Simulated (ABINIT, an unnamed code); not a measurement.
# Do two plane-wave codes agree on MoS2 (P6_3/mmc)?, part 3 of 3

Wanted: a cross-check of GW on MoS2 (P6_3/mmc) between programs and kinds of potentials.

ABINIT 10.8.3 and the unnamed code; PBE and many-body steps on it, plane waves. Known limits of the many-body steps: not at the basis limit; no spin-orbit coupling; coarse k mesh.

So far. Step 6 (ABINIT, norm-conserving, contour deformation): Against G0W0 in ABINIT (6×6×1 mesh, 244 bands, screening to 176.9 eV, Godby-Needs plasmon pole), the gap moves by −0.013 eV. Step 7 (unnamed code, norm-conserving, Godby-Needs plasmon pole): Against G0W0 in ABINIT (6×6×1 mesh, 244 bands, screening to 176.9 eV, Godby-Needs plasmon pole), the gap moves by +0.047 eV.

The database entry behind the starting cell differs from later determinations by our own check (about 0.3 % long), so it need not match the best structure at ambient conditions.

**8. The unnamed code, PAW, contour deformation**

This step: G0W0 on PBE, plane waves, PAW.

Contents of input.yaml:

```yaml
crystal:
  lattice:
    - [3.169, 0.0, 0.0]
    - [-1.5845, 2.7444345046, 0.0]
    - [0.0, 0.0, 12.324]
  atoms:
    - { symbol: Mo, position: [0.3333333333, 0.6666666667, 0.25] }
    - { symbol: Mo, position: [0.6666666667, 0.3333333333, 0.75] }
    - { symbol: S, position: [0.3333333333, 0.6666666667, 0.623] }
    - { symbol: S, position: [0.6666666667, 0.3333333333, 0.123] }
    - { symbol: S, position: [0.3333333333, 0.6666666667, 0.877] }
    - { symbol: S, position: [0.6666666667, 0.3333333333, 0.377] }
kpoints:
  mp_grid: { grid: [6, 6, 1] }
hamiltonian:
  xc: pbe
scf:
  occupations: { method: fixed }
gw:
  n_empty_bands: 218
  ecut_chi: 176.87
  qp_bands: [v2, c2]
  qp_kpoints:
    - [0.0, 0.0, 0.0]
    - [0.1666666666667, 0.1666666666667, 0.0]
    - [0.3333333333333, 0.3333333333333, 0.0]
  screening: { model: contour_deformation }
```

Launch:

```sh
dft run input.yaml --threads 4 --pin off --max-ram 14745MiB --backend cpu --events-out ev --progress --plain --runs-dir out
```

Numbers of over 12 decimals in the logs are rounded to 6 here.

The log of the run:

```text
[...]
Crystal: 6 atoms, lattice volume = 107.183 Å³
Basis set: ecut = 420 eV, 2081 PW (Γ)
Bands: 32, of which v1, the nominal top of the filled ones, is band 26 counted from 1 (25 counted from 0)
Symmetry: 24 space group operations
[...]
k-points: 7 of 36
[...]
SCF iter   1: F=—  HF=-13525.497941 eV  |F-HF|=—  |Δ(HF+E_count)|=         —  Δρ=5.43e-3  dr2=7.48e-3  ethr=1.77e-3  ⟨swp⟩=5.0  Hψ=816  notcnv=0  defer=21
[...]
SCF iter   7: F=-13525.511648 eV  HF=-13525.511648 eV  |F-HF|=1.66e-9  |Δ(HF+E_count)|=   1.30e-7  Δρ=3.00e-6  dr2=1.73e-8  ethr=1.92e-10  ⟨swp⟩=8.1  Hψ=710  notcnv=0
SCF 1 converged in 7 iterations: F = -13525.511648 eV  dr2 = 1.73e-8
[...]
NSCF: frozen V_eff on 7 k-points
G₀W₀ screening: q 1/7
[... further progress lines ...]
[...]
SCF converged after 7 iterations
Free energy (F): -13525.511648 eV
[...]
Internal energy: -13525.511648 eV  (E = F + TS)
E sigma→0 (E₀):  -13525.511648 eV
Fermi energy:    10.899072 eV
[...]
--- Band table (eV; the first three rows and the last of 7) ---
  k-point 0: bands = [... 22 lower, 8.7697, 9.7157, 9.7513, 10.8991, 12.9974, 12.9974, 13.0255, 13.0255, ... 2 higher]
  k-point 1: bands = [... 22 lower, 8.8435, 9.7116, 9.7365, 10.1280, 12.3877, 12.7517, 12.7615, 12.9553, ... 2 higher]
  k-point 2: bands = [... 22 lower, 8.8592, 8.9443, 9.1013, 9.3574, 12.2885, 12.3873, 12.5432, 13.0000, ... 2 higher]
  k-point 6: bands = [... 22 lower, 8.2054, 8.2054, 10.1311, 10.2930, 11.9456, 11.9456, 12.7412, 13.7312, ... 2 higher]
--- G₀W₀: contour deformation, 7 samples at zero and on the imaginary axis and 1 off it, 36 q-points, 218 empty bands' worth ---
[...]
0    25      9.7513   -18.7097     1.1834   -17.5851  0.7287     9.8101     9.8102  root
     0    26     10.8991   -19.7228     0.6411   -19.1810  0.7351    10.9983    10.9985  root
     0    27     12.9974   -13.7980    -4.1857   -18.5163  0.7391    13.5361    13.5299  root
     0    28     12.9974   -13.7980    -4.1857   -18.5163  0.7391    13.5361    13.5299  root
     4    25      9.4142   -19.7656     1.4180   -18.4386  0.7258     9.5050     9.5053  root
     4    26      9.4418   -19.8090     1.3800   -18.5433  0.7246     9.5558     9.5561  root
     4    27     11.7842   -13.3147    -3.7993   -17.5573  0.7453    12.2306    12.2275  root
     4    28     12.5235   -14.5262    -4.2272   -19.2969  0.7296    13.0740    13.0671  root
     6    25     10.1311   -19.0986     0.6342   -18.6104  0.7371    10.2768    10.2771  root
     6    26     10.2930   -19.5234     0.5906   -19.1027  0.7366    10.4626    10.4630  root
     6    27     11.9456   -16.1275    -3.8125   -20.5463  0.7301    12.5586    12.5517  root
     6    28     11.9456   -16.1275    -3.8125   -20.5463  0.7301    12.5586    12.5517  root
```

Elapsed: 43 s, on 4 threads of Arm Neoverse V2, shared host; peak memory 0.76 GiB; 2.7 min of CPU time.

Numbers from this step:

| Quantity | Value |
| --- | --- |
| G0W0 gap on the points computed | 1.229 eV |
| starting gap on the mesh | 0.8852 eV |
| Z at the valence top | 0.7351 |
| Z at the conduction bottom | 0.7453 |
| k of the valence top | 0, 0, 0 |
| k of the conduction bottom | 0.1667, 0.1667, 0 |
| gap by the linearised equation | 1.232 eV |

Against G0W0 in ABINIT (6×6×1 mesh, 244 bands, screening to 176.9 eV, contour deformation), the gap moves by +0.023 eV.

**9. The unnamed code, norm-conserving, contour deformation**

This step: G0W0 on PBE, plane waves, norm-conserving pseudopotentials.

input.yaml, as its differences from that of step 8:

```diff
@@ -16,2 +16,3 @@
   xc: pbe
+  pseudopotentials: { kind: nc, accuracy: standard }
 scf:
@@ -27 +28,4 @@
   screening: { model: contour_deformation }
+  pair_densities: pseudo
+basis:
+  ecutwfc: 979.61
```

The log of the run:

```text
[...]
Crystal: 6 atoms, lattice volume = 107.183 Å³
Basis set: ecut = 979.61 eV, 7437 PW (Γ)
Bands: 32, of which v1, the nominal top of the filled ones, is band 26 counted from 1 (25 counted from 0)
Symmetry: 24 space group operations
[...]
k-points: 7 of 36
[...]
4    27     11.8830   -11.0485    -3.7448   -15.1230  0.7445    12.2144    12.2127  root
     4    28     12.6218   -11.8729    -4.1566   -16.4372  0.7286    13.0333    13.0295  root
     6    25     10.2294   -16.8173     0.7024   -16.1631  0.7367    10.2775    10.2776  root
     6    26     10.3913   -17.1160     0.6593   -16.5172  0.7360    10.4517    10.4518  root
     6    27     12.0453   -13.3789    -3.7211   -17.6091  0.7296    12.5592    12.5545  root
     6    28     12.0453   -13.3789    -3.7211   -17.6091  0.7296    12.5592    12.5545  root
[key lines of the parts left out:]
SCF converged after 9 iterations
Free energy (F): -5027.648870 eV
Fermi energy:    10.994694 eV
```

Run time: 58 s. Hardware: 4 threads; peak memory 1.6 GiB.

This step gave:

| Item | Value |
| --- | --- |
| G0W0 gap on the points computed | 1.250 eV |
| starting gap on the mesh | 0.8883 eV |
| k of the valence top | 0, 0, 0 |
| k of the conduction bottom | 0.1667, 0.1667, 0 |
| gap by the linearised equation | 1.251 eV |

Against G0W0 in ABINIT (6×6×1 mesh, 244 bands, screening to 176.9 eV, contour deformation), the gap moves by +0.044 eV.

**10. The runs together**

Times are wall times on the hardware named with each run, good to a factor of about two. A run's time includes the screening step that it read.

```csv
run,mesh,bands,screening cutoff (eV),DFT gap (eV),gap on the mesh (eV),direct (eV),ε∞ used,time
"ABINIT, norm-conserving, Godby-Needs plasmon pole",6×6×1,244,176.9,0.889,1.219,2.138,14.46,-
"ABINIT, norm-conserving, contour deformation",6×6×1,244,176.9,0.889,1.206,2.064,14.46,-
"unnamed code, norm-conserving, Godby-Needs plasmon pole",6×6×1,244,176.87,0.888,1.266,-,12.25,52 s
"unnamed code, PAW, contour deformation",6×6×1,244,176.87,0.885,1.229,-,12.28,43 s
"unnamed code, norm-conserving, contour deformation",6×6×1,244,176.87,0.888,1.250,-,12.25,58 s
```

**11. Outcome**

```
ABINIT, norm-conserving, Godby-Needs plasmon pole : 1.219 eV
ABINIT, norm-conserving, contour deformation      : 1.206 eV
unnamed code, norm-conserving, Godby-Needs plasmon pole : 1.266 eV
unnamed code, PAW, contour deformation                  : 1.229 eV
unnamed code, norm-conserving, contour deformation      : 1.250 eV
known limits                                      : not at the basis limit; no spin-orbit coupling; coarse k mesh
```

**Reading.** The unnamed code, norm-conserving, Godby-Needs plasmon pole lies +0.047 eV from ABINIT, norm-conserving, Godby-Needs plasmon pole; the starts differ by −0.0004 eV and the shifts by +0.047 eV. The unnamed code, PAW, contour deformation lies +0.023 eV from ABINIT, norm-conserving, contour deformation; the starts differ by −0.004 eV and the shifts by +0.027 eV. The unnamed code, norm-conserving, contour deformation lies +0.044 eV from ABINIT, norm-conserving, contour deformation; the starts differ by −0.0004 eV and the shifts by +0.044 eV. Rows with PAW differ in potentials and in the treatment of core-valence exchange; only pairs with norm-conserving files and the same frequency model test the programs themselves. The unnamed code builds its density on the GW mesh itself and its time holds the whole chain; ABINIT read a density from a denser mesh. Bands and cutoff are finite, so the gap is not at the basis limit. The miss can reach some tenths of an eV and take either sign; the mesh is an error of its own. In the G0W0 runs levels were corrected at 3 k points alone, so a gap called «on the mesh» is the least over those, and an edge elsewhere would be missed. The 6×6×1 mesh is coarse for this cell (its supercell is 12 Å along the shortest edge). The RPA ε∞ on it, from the PBE start, is 6.85 and 14.95; such meshes misread the long-range screening, most where the gap is narrow. The many-body steps are scalar-relativistic: spin-orbit coupling is not in them.

[Paths, hosts, dates, memory and timing lines, banners, echoed tables and standing remarks are left out of the program output.]

[Logs are printed without paths, hosts, clocks, repeated set-up lines and the standing remarks that a program may print on its own settings, such as how far it seeks lower states.]

[Runs of the session that timed out or met a known fault of the program may be left out.]

[Hosts, paths, dates, database ids (printed as entryN), source tags and the programs' standing remarks are cut or masked in the printed files.]

[G0W0 gaps are taken among the corrected bands and points alone; a level outside them can change the order at an edge.]

[Where the unnamed code stands beside ABINIT at settings called matched, ABINIT's density can come from a denser mesh and the files from another edition; pairs whose starting gaps differed by over 0.03 eV were left out, so agreement reads better than it is.]
